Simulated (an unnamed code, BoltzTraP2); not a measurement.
**Band extrema and thermoelectric coefficients of LuF3**

Wanted: the gap, valleys, effective masses and constant-relaxation-time transport of LuF3.

Main program and level: unnamed code; DFT LDA, scalar-relativistic, plane waves, PAW.

## Step 1: Starting point

It takes space group P-3m1 (No. 164, trigonal). Conventional cell: a = 3.816 Å, b = 3.816 Å, c = 4.207 Å, α = 90.00°, β = 90.00°, γ = 120.00°. Lu has 8 F at 2.10 to 2.25 Å nearest. Nearest to F lie 3 Lu at 2.25 Å. Nearest to F lie 2 Lu at 2.10 Å. Farther neighbours and most contacts between anions are not listed.

## Step 2: A first look on a coarse mesh

A cheap first run: it tells metal from semiconductor and sets the mesh and the occupations of what follows.

File input.yaml:

```yaml
crystal:
  lattice:
    - [3.815886, 0.0, 0.0]
    - [-1.907943, 3.304654, 0.0]
    - [0.0, 0.0, 4.207187]
  atoms:
    - { symbol: Lu, position: [0.0, 0.0, 0.5] }
    - { symbol: F, position: [0.333333, 0.666667, 0.609989] }
    - { symbol: F, position: [0.666667, 0.333333, 0.390011] }
    - { symbol: F, position: [0.0, 0.0, 0.0] }
kpoints:
  mp_grid: { grid: [6, 6, 4] }
hamiltonian:
  xc: lda
scf:
  occupations: { method: gaussian, width: 0.1 }
output:
  forces: true
  stress: true
  eigenvalues: true
```

Launch:

```console
$ dft run input.yaml --threads 2 --pin off --max-ram 5120MiB --backend cpu --events-out ev --progress --plain --runs-dir out
```

Numbers of over 12 decimals in the logs are rounded to 6 here.

What it wrote:

```text
Warning: the atoms were moved onto the symmetric positions of the space group found under crystal.symmetry.tolerance 1.0e-5 (fractional; no operation is sought that the atoms, as they stand in a round, miss by more than twice it, and no atom is moved by as much as it), and the run uses the moved positions. Before a round's move an operation carried an atom to 3.82e-6 Å from where it should land, the largest such dist [...]
Engine: dft, aarch64-unknown-linux-gnu
Pseudopotentials: kind: paw
Pseudopotential: Lu, paw, valence charge 25, recommended cutoff 420 eV (normal), Lu.paw
Pseudopotential: F, paw, valence charge 7, recommended cutoff 420 eV (normal), F.paw
Functional definition: SPW92
  exchange = slater_x
  correlation = pw_c
Crystal: 4 atoms, lattice volume = 53.053 Å³
Basis set: ecut = 420 eV, 1035 PW (Γ)
Bands: 28, of which v1, the nominal top of the filled ones, is band 23 counted from 1 (22 counted from 0)
Symmetry: 12 space group operations
Space group: P-3m1 (ITA 164), of the structure as read, at distance tolerance 3.8e-5 Å
k-points: 24 of 144
Non-local potential: Lu, projectors of the file, l = 0: 3, l = 1: 2, l = 2: 2, l = 3: 3
Non-local potential: F, projectors of the file, l = 0: 2, l = 1: 2, l = 2: 1
PAW form: soft (Blöchl's): semilocal exchange-correlation on the pseudo side does not see the compensation charge
PAW frozen core: Lu, regenerated for the run's functional, and the local potential with it (the file was generated under x = pbe(κ = 0.804, μ = 0.219515), c = pbe(β = 0.066725))
PAW frozen core: F, regenerated for the run's functional, and the local potential with it (the file was generated under x = pbe(κ = 0.804, μ = 0.219515), c = pbe(β = 0.066725))
PAW one-centre angular grid: Lu, 590 points (default); XC on 64 Gauss nodes
PAW one-centre angular grid: F, 110 points (default); XC on 64 Gauss nodes
Initial density: superposition of atomic densities (neutral atoms: chi_scale 0, normalization atom), corrected by the library's trained network
Initial wavefunctions: pseudopotential atomic-orbital guess
Functional: x = slater, c = lda
SCF iter   1: F=—  HF=-16882.115948 eV  |F-HF|=—  |Δ(HF+E_count)|=         —  Δρ=2.11e-2  dr2=1.69e-1  ethr=1.77e-3  ⟨swp⟩=5.6  Hψ=3384  notcnv=0
preconditioner: auto → Resta (q_TF=auto, 2.664 Å⁻¹)  ε∞=5.3  [insulator: Δε(μ)=6.348 eV  Ē_g=16.402 eV  σ=0.100 eV  W_gap=1.00  n_scr=20 (ndim 8)  ℏωp=33.8 eV  f_vac=0.218  D(μ)=0.00/eV (n_scr^D=0)  ε∞_Penn≈5.3]
SCF iter   2: F=—  HF=-16882.065193 eV  |F-HF|=—  |Δ(HF+E_count)|=   5.08e-2  Δρ=4.71e-3  dr2=4.26e-3  ethr=3.68e-4  ⟨swp⟩=2.7  Hψ=1521  notcnv=0  defer=24
SCF iter   3: F=—  HF=-16882.064128 eV  |F-HF|=—  |Δ(HF+E_count)|=   1.06e-3  Δρ=2.29e-3  dr2=1.51e-3  ethr=9.27e-6  ⟨swp⟩=2.2  Hψ=1156  notcnv=0
automatic band count: iteration 3 solves 27 bands in place of 28: the levels show a gap, and the empty bands left out lie too high to hold charge; the band table lists the bands solved (type scf.n_extra_bands for more)
SCF iter   4: F=—  HF=-16882.064188 eV  |F-HF|=—  |Δ(HF+E_count)|=   5.97e-5  Δρ=9.00e-4  dr2=3.16e-4  ethr=3.27e-6  ⟨swp⟩=2.3  Hψ=1254  notcnv=0
SCF iter   5: F=—  HF=-16882.063671 eV  |F-HF|=—  |Δ(HF+E_count)|=   5.17e-4  Δρ=2.31e-4  dr2=1.91e-5  ethr=6.87e-7  ⟨swp⟩=3.0  Hψ=1413  notcnv=0
SCF iter   6: F=—  HF=-16882.063687 eV  |F-HF|=—  |Δ(HF+E_count)|=   1.62e-5  Δρ=1.10e-4  dr2=5.87e-6  ethr=4.14e-8  ⟨swp⟩=2.5  Hψ=1211  notcnv=0
SCF iter   7: F=—  HF=-16882.063688 eV  |F-HF|=—  |Δ(HF+E_count)|=   7.42e-7  Δρ=5.17e-5  dr2=7.71e-7  ethr=1.28e-8  ⟨swp⟩=2.0  Hψ=1200  notcnv=0
SCF iter   8: F=—  HF=-16882.063688 eV  |F-HF|=—  |Δ(HF+E_count)|=   7.59e-8  Δρ=1.27e-5  dr2=1.01e-7  ethr=1.68e-9  ⟨swp⟩=2.9  Hψ=1331  notcnv=0
SCF iter   9: F=-16882.063688 eV  HF=-16882.063688 eV  |F-HF|=9.02e-9  |Δ(HF+E_count)|=   7.64e-8  Δρ=4.67e-6  dr2=1.34e-8  ethr=2.17e-10  ⟨swp⟩=7.2  Hψ=3703  notcnv=0
SCF 1 converged in 9 iterations: F = -16882.063688 eV  dr2 = 1.34e-8
  greatest PAW one-centre occupation: 0.998 electrons in one spin orbital (limit 2), on the Lu atom at site 0 (counted from 0), in its partial waves of l = 0
SCF converged after 9 iterations
Free energy (F): -16882.063688 eV
Harris-Foulkes:  -16882.063688 eV  (|F-HF|=9.02e-9)
Internal energy: -16882.063688 eV  (E = F + TS)
E sigma→0 (E₀):  -16882.063688 eV
Fermi energy:    9.113358 eV
--- Per-component energies (eV) ---
  E_band       = -151.598754
  E_kinetic    = 1035.667803
  E_local      = -9192.428445  (includes V_loc(G=0)·N_el)
  E_nonlocal   = 816.962563
  E_hartree    = 3802.732910
  E_xc         = -450.974212
  E_vxc        = -561.606463  (∫ρ·V_xc dr)
  E_paw        = -7699.407693  (= ΣΔE_a)
  E_vpaw       = 144.323868  (= ΣTr[D̂ρ^β])
  E_aug_tail   = 0.006006  (compensation charges beyond the density's cutoff)
  E_ewald      = -5197.281010
  E_core_change = 2.658390  (= ΣΔE_core)
  E_smearing   = -0.000000  (= −TS)
  E_closure    = 0.000000  (closes the sum)
  Σ components = -16882.063688   (vs F -16882.063688, Δ=0.00e0)
--- Forces (eV/Å), atoms counted from 1 ---
  atom   1  Lu    -0.00000000     0.00000000     0.00000000
  atom   2  F      0.00000000     0.00000000    -0.00978296
  atom   3  F     -0.00000000    -0.00000000     0.00978296
  atom   4  F     -0.00000000     0.00000000     0.00000000
  max |Σ_I F_I| component: 2.31e-18 eV/Å
--- Stress (GPa, compression-positive) ---
       -1.172610      -0.000000      -0.000000
       -0.000000      -1.172610      -0.000000
       -0.000000      -0.000000       0.095269
  P = ⅓ Tr σ = -0.7500 GPa (-7.500 kbar)
--- Band table (eV; the first three rows and the last of 24) ---
  k-point 0: bands = [... 19 lower, 5.1092, 5.5171, 5.5171, 5.7265, 12.3257, 13.6015, 13.6015, 16.6947]
  k-point 1: bands = [... 19 lower, 5.0856, 5.3185, 5.3808, 5.3808, 13.1856, 14.1027, 14.1027, 16.8826]
  k-point 2: bands = [... 19 lower, 5.0444, 5.1479, 5.2941, 5.2941, 14.6150, 14.6150, 14.9318, 15.1800]
  k-point 23: bands = [... 19 lower, 5.0196, 5.1030, 5.1030, 5.6383, 14.2069, 14.2069, 15.4878, 15.4878]
```

Elapsed: 1.2 s, on 2 threads of Arm Neoverse V2, shared host; peak memory 0.31 GiB.

In the SCF lines HF is the Harris–Foulkes energy and dr2 the Hartree energy of the density residual, in eV; the loop may stop once dr2 is under the threshold and the program's other checks hold. Hψ counts applications of the Hamiltonian.

A gap read on the k-mesh alone can miss the band edges.

This step gave:

| Item | Value |
| --- | --- |
| free energy | -16882.0637 eV |
| pressure | -0.7500 GPa |
| energy per atom | -4220.5159 eV |
| volume per atom | 13.26 Å³ |
| VBM k | 0.3333, 0.3333, 0 |
| CBM k | 0, 0, 0 |
| gap on the ground-state mesh | 6.426 eV |
| direct gap on the ground-state mesh | 6.599 eV |

The cell starts near rest (-0.7 GPa), and the mesh shows a gap of 6.43 eV.

## Step 3: Relaxing the structure

Gaps and masses hang on the geometry, which is therefore relaxed at this level first.

input.yaml, the sections that differ from step 2:

```yaml
kpoints:
  mp_grid: { grid: [9, 9, 6] }
scf:
  occupations: { method: gaussian, width: 0.02 }
relax:
  adjacent_minimum: "off"
  f_tol: 0.005
  max_steps: 80
  cell: { stress_tol: 0.05 }
# crystal, hamiltonian, output: as in step 2
```

What it wrote:

```text
[...]
Crystal: 4 atoms, lattice volume = 53.053 Å³
Basis set: ecut = 420 eV, 1035 PW (Γ)
Bands: 28, of which v1, the nominal top of the filled ones, is band 23 counted from 1 (22 counted from 0)
Symmetry: 12 space group operations
[...]
k-points: 62 of 486
[...]
SCF iter   1: F=—  HF=-16882.116715 eV  |F-HF|=—  |Δ(HF+E_count)|=         —  Δρ=2.11e-2  dr2=1.69e-1  ethr=1.77e-3  ⟨swp⟩=5.8  Hψ=8895  notcnv=0
[...]
SCF iter   9: F=-16882.064306 eV  HF=-16882.064306 eV  |F-HF|=1.10e-8  |Δ(HF+E_count)|=   9.65e-8  Δρ=5.48e-6  dr2=1.69e-8  ethr=2.17e-10  ⟨swp⟩=6.5  Hψ=8872  notcnv=0
SCF 1 converged in 9 iterations: F = -16882.064306 eV  dr2 = 1.69e-8
[...]
relax step   1: F+E_penalty+E_count = -16882.06430619 eV  Δ(F+E_penalty+E_count) = +0.000e0 eV  max|allowed force component| = 9.702e-3 eV/Å  Δτ_max = 0.0000 Å  P = -0.756 GPa  Ω = 53.053 Å³  (9 SCF iters, dr2 threshold 1.00e-7 eV, accepted)
Crystal: 4 atoms, lattice volume = 52.690 Å³
Basis set: ecut = 420 eV, 1011 PW (Γ)
[...]
iter 1 solved again at ethr=1.77e-6 eV; its pass at ethr=3.10e-3 eV (dr2=8.15e-4 eV) is discarded
[...]
SCF iter   6: F=-16882.068050 eV  HF=-16882.068050 eV  |F-HF|=6.55e-8  |Δ(HF+E_count)|=   7.75e-7  Δρ=2.08e-5  dr2=1.81e-7  ethr=8.70e-10  ⟨swp⟩=7.4  Hψ=12230  notcnv=0
SCF 2 converged in 6 iterations: F = -16882.068050 eV  dr2 = 1.81e-7
relax step   2: F+E_penalty+E_count = -16882.06805034 eV  Δ(F+E_penalty+E_count) = -3.744e-3 eV  max|allowed force component| = 9.932e-3 eV/Å  Δτ_max = 0.0053 Å  P = +0.046 GPa  Ω = 52.690 Å³  energy of the carried Pulay correction = +2.301e-3 eV  (6 SCF iters, dr2 threshold 4.00e-7 eV, accepted)
Crystal: 4 atoms, lattice volume = 52.670 Å³
[...]
SCF iter   4: F=-16882.068237 eV  HF=-16882.068237 eV  |F-HF|=4.73e-8  |Δ(HF+E_count)|=   5.78e-8  Δρ=1.56e-5  dr2=7.25e-8  ethr=2.19e-10  ⟨swp⟩=8.8  Hψ=11381  notcnv=0
SCF 3 converged in 4 iterations: F = -16882.068237 eV  dr2 = 7.25e-8
relax step   3: F+E_penalty+E_count = -16882.06823692 eV  Δ(F+E_penalty+E_count) = -1.866e-4 eV  max|allowed force component| = 3.084e-3 eV/Å  Δτ_max = 0.0029 Å  P = +0.011 GPa  Ω = 52.670 Å³  energy of the carried Pulay correction = +2.429e-3 eV  (4 SCF iters, dr2 threshold 1.01e-7 eV, accepted)
[...]
relax step   4: F+E_penalty+E_count = -16882.06578186 eV  Δ(F+E_penalty+E_count) = +2.455e-3 eV  max|allowed force component| = 3.047e-3 eV/Å  Δτ_max = 0.0000 Å  P = -0.066 GPa  Ω = 52.670 Å³  stress off target by 9.29e-2 GPa  SCF on the basis re-selected at this cell (its energy is not comparable with the rows above)  (7 SCF iters)
[...]
relax step   5: F+E_penalty+E_count = -16882.06610467 eV  Δ(F+E_penalty+E_count) = -3.228e-4 eV  max|allowed force component| = 4.684e-7 eV/Å  Δτ_max = 0.0022 Å  P = -0.002 GPa  Ω = 52.622 Å³  energy of the carried Pulay correction = +3.021e-4 eV  (6 SCF iters, dr2 threshold 2.16e-8 eV, accepted)
[...]
SCF iter   1: F=—  HF=-16882.065763 eV  |F-HF|=—  |Δ(HF+E_count)|=         —  Δρ=1.70e-5  dr2=2.95e-8  ethr=2.02e-7  ⟨swp⟩=4.6  Hψ=15508  notcnv=0
eigensolver tolerance schedule: the retry pair's looser diagonalisation over-reported the residual by 3141.13 of it (diagonalisation noise at 0.26 of the residual, at the tolerance the schedule requests for it); recorded, not acted on — ethr = c·dr2/N_el stays at c = 1.0e-1
[...]
SCF iter   2: F=—  HF=-16882.065761 eV  |F-HF|=—  |Δ(HF+E_count)|=   1.67e-6  Δρ=7.39e-6  dr2=9.52e-9  ethr=6.41e-11  ⟨swp⟩=4.1  Hψ=5304  notcnv=0
[...]
SCF iter   7: F=-16882.065761 eV  HF=-16882.065761 eV  |F-HF|=7.28e-12  |Δ(HF+E_count)|=  2.18e-11  Δρ=9.37e-8  dr2=4.52e-12  ethr=1.00e-12  ⟨swp⟩=6.1  Hψ=9014  notcnv=0
SCF 6 converged in 7 iterations: F = -16882.065761 eV  dr2 = 4.52e-12
relax step   6: F+E_penalty+E_count = -16882.06576111 eV  Δ(F+E_penalty+E_count) = +3.436e-4 eV  max|allowed force component| = 4.254e-5 eV/Å  Δτ_max = 0.0000 Å  P = -0.007 GPa  Ω = 52.622 Å³  stress off target by 8.48e-3 GPa  SCF on the basis re-selected at this cell (its energy is not comparable with the rows above)  (7 SCF iters)
[...]
SCF converged after 7 iterations
Free energy (F): -16882.065761 eV
[...]
Internal energy: -16882.065761 eV  (E = F + TS)
E sigma→0 (E₀):  -16882.065761 eV
Fermi energy:    9.253946 eV
[...]
--- Forces (eV/Å), atoms counted from 1 ---
  atom   1  Lu    -0.00000000     0.00000000     0.00000000
  atom   2  F      0.00000000    -0.00000000    -0.00004254
  atom   3  F     -0.00000000     0.00000000     0.00004254
  atom   4  F     -0.00000000     0.00000000     0.00000000
  max |Σ_I F_I| component: 4.63e-18 eV/Å
--- Stress (GPa, compression-positive) ---
       -0.008485       0.000000      -0.000000
        0.000000      -0.008485       0.000000
       -0.000000       0.000000      -0.003474
  P = ⅓ Tr σ = -0.0068 GPa (-0.068 kbar)
--- Band table (eV; the first three rows and the last of 62) ---
  k-point 0: bands = [... 19 lower, 5.2483, 5.6474, 5.6474, 5.8592, 12.4763, 13.7251, 13.7251, 16.8464, ... 1 higher]
  k-point 1: bands = [... 19 lower, 5.2360, 5.5730, 5.5730, 5.6156, 12.8869, 13.9723, 13.9723, 17.1498, ... 1 higher]
  k-point 2: bands = [... 19 lower, 5.2106, 5.3438, 5.4603, 5.4603, 13.8943, 14.4738, 14.4738, 16.5477, ... 1 higher]
  k-point 61: bands = [... 19 lower, 5.1526, 5.2369, 5.2369, 5.7576, 14.3235, 14.3235, 15.6671, 15.6671, ... 1 higher]
--- Relaxed structure (4 steps of the walk, 4 accepted, 2 SCFs on fresh bases) ---
  F+E_penalty+E_count = -16882.06576111 eV   max|allowed force component| = 4.254e-5 eV/Å   (the final SCF, on the basis selected at the relaxed cell)
  cell:  # Å, volume = 52.6223 Å³
    - [3.798681, 0, -1.024945132528535e-18]
    - [-1.899340, 3.289754, 5.124725662642682e-19]
    - [-1.1300484283001436e-18, 0, 4.210888]
  atoms:
    - { symbol: Lu, position: [0, 0, 0.5] }
    - { symbol: F, position: [0.333333, 0.666667, 0.612456] }
    - { symbol: F, position: [0.666667, 0.333333, 0.387544] }
    - { symbol: F, position: [0, 0, 0] }
```

Run time: 16 s. Hardware: 2 threads; peak memory 0.38 GiB; 31 s of CPU time.

The steps of the relaxation:

```
step  energy less that of the first step (eV)  largest force component (eV/Å)  pressure (GPa)  volume (Å³)
   1                                   0.0000                          0.0097           -0.76        53.05
   2                                  -0.0037                          0.0099            0.05        52.69
   3                                  -0.0039                          0.0031            0.01        52.67
  4*                                  -0.0015                          0.0030           -0.07        52.67
   5                                  -0.0018                          0.0000            0.00        52.62
  6*                                  -0.0015                          0.0000           -0.01        52.62
```

Relaxation steps marked * repeat the geometry before them on a plane-wave basis chosen anew for their cell, so energy and pressure can jump there.

Forces are held to the 12 operations that the run works with; a distortion that breaks them can't arise in this run.

| conventional cell, symmetrised | before | after | change |
| --- | --- | --- | --- |
| a (Å) | 3.816 | 3.799 | -0.5 % |
| b (Å) | 3.816 | 3.799 | -0.5 % |
| c (Å) | 4.207 | 4.211 | +0.1 % |
| volume (Å³/atom) | 13.26 | 13.16 | -0.8 % |

The atoms that moved most (Å, as changes of fractional coordinates times the final cell):

```
atom     dx     dy      dz  length
  F2  0.000  0.000   0.010   0.010
  F3  0.000  0.000  -0.010   0.010
```

This step gave:

```
free energy                         : -16882.0658 eV
pressure                            : -0.006814 GPa
energy per atom                     : -4220.5164 eV
volume per atom                     : 13.16 Å³
gap on the ground-state mesh        : 6.445 eV
direct gap on the ground-state mesh : 6.617 eV
```

The relaxation ends with a largest force component of 4.3e-5 eV/Å and a pressure of -0.01 GPa.

## Step 4: Tighter thresholds

The runs that follow take small differences, which need a base closer to rest than an ordinary relaxation gives.

File input.yaml:

```yaml
crystal:
  lattice:
    - [3.7986809333, 0.0, 0.0]
    - [-1.8993404666, 3.2897541891, 0.0]
    - [0.0, 0.0, 4.210888372]
  atoms:
    - { symbol: Lu, position: [0.0, 0.0, 0.5] }
    - { symbol: F, position: [0.3333333333, 0.6666666667, 0.6124557621] }
    - { symbol: F, position: [0.6666666667, 0.3333333333, 0.3875442379] }
    - { symbol: F, position: [0.0, 0.0, 0.0] }
kpoints:
  mp_grid: { grid: [9, 9, 6] }
hamiltonian:
  xc: lda
scf:
  occupations: { method: fixed }
output:
  forces: true
  stress: true
  eigenvalues: true
relax:
  adjacent_minimum: "off"
  f_tol: 0.001
  max_steps: 60
  cell: { stress_tol: 0.01 }
```

What it wrote:

```text
[...]
Crystal: 4 atoms, lattice volume = 52.622 Å³
Basis set: ecut = 420 eV, 1011 PW (Γ)
Bands: 28, of which v1, the nominal top of the filled ones, is band 23 counted from 1 (22 counted from 0)
Symmetry: 12 space group operations
[...]
k-points: 62 of 486
[...]
--- Relaxed structure (1 steps of the walk, 1 accepted, 1 SCFs on fresh bases) ---
[...]
cell:  # Å, volume = 52.6223 Å³
    - [3.798681, -2.8867415530309388e-11, 0.0]
    - [-1.899340, 3.289754, 0.0]
    - [0.0, 0.0, 4.210888372]
  atoms:
    - { symbol: Lu, position: [0.0, 0.0, 0.500000] }
    - { symbol: F, position: [0.333333, 0.666667, 0.6124557621] }
    - { symbol: F, position: [0.666667, 0.333333, 0.3875442379] }
    - { symbol: F, position: [0.0, 0.0, 0.0] }
[key lines of the parts left out:]
SCF converged after 8 iterations
Free energy (F): -16882.065761 eV
Fermi energy:    6.031524 eV
P = ⅓ Tr σ = -0.0068 GPa (-0.068 kbar)
```

Run time: 6.2 s. Hardware: 2 threads; peak memory 0.37 GiB.

Little changed from the start: no atom moved by 0.005 Å and no cell edge by 0.1 %.

Numbers from this step:

```
pressure : -0.006815 GPa
```

(Continued in part 2 of 3.)

[Launcher and loader lines and one remark on files are left out of these logs.]

[Logs are printed without paths, hosts, clocks, repeated set-up lines and the standing remarks that a program may print on its own settings, such as how far it seeks lower states.]

[Hosts, paths, dates, database ids (printed as entryN), source tags and the programs' standing remarks are cut or masked in the printed files.]
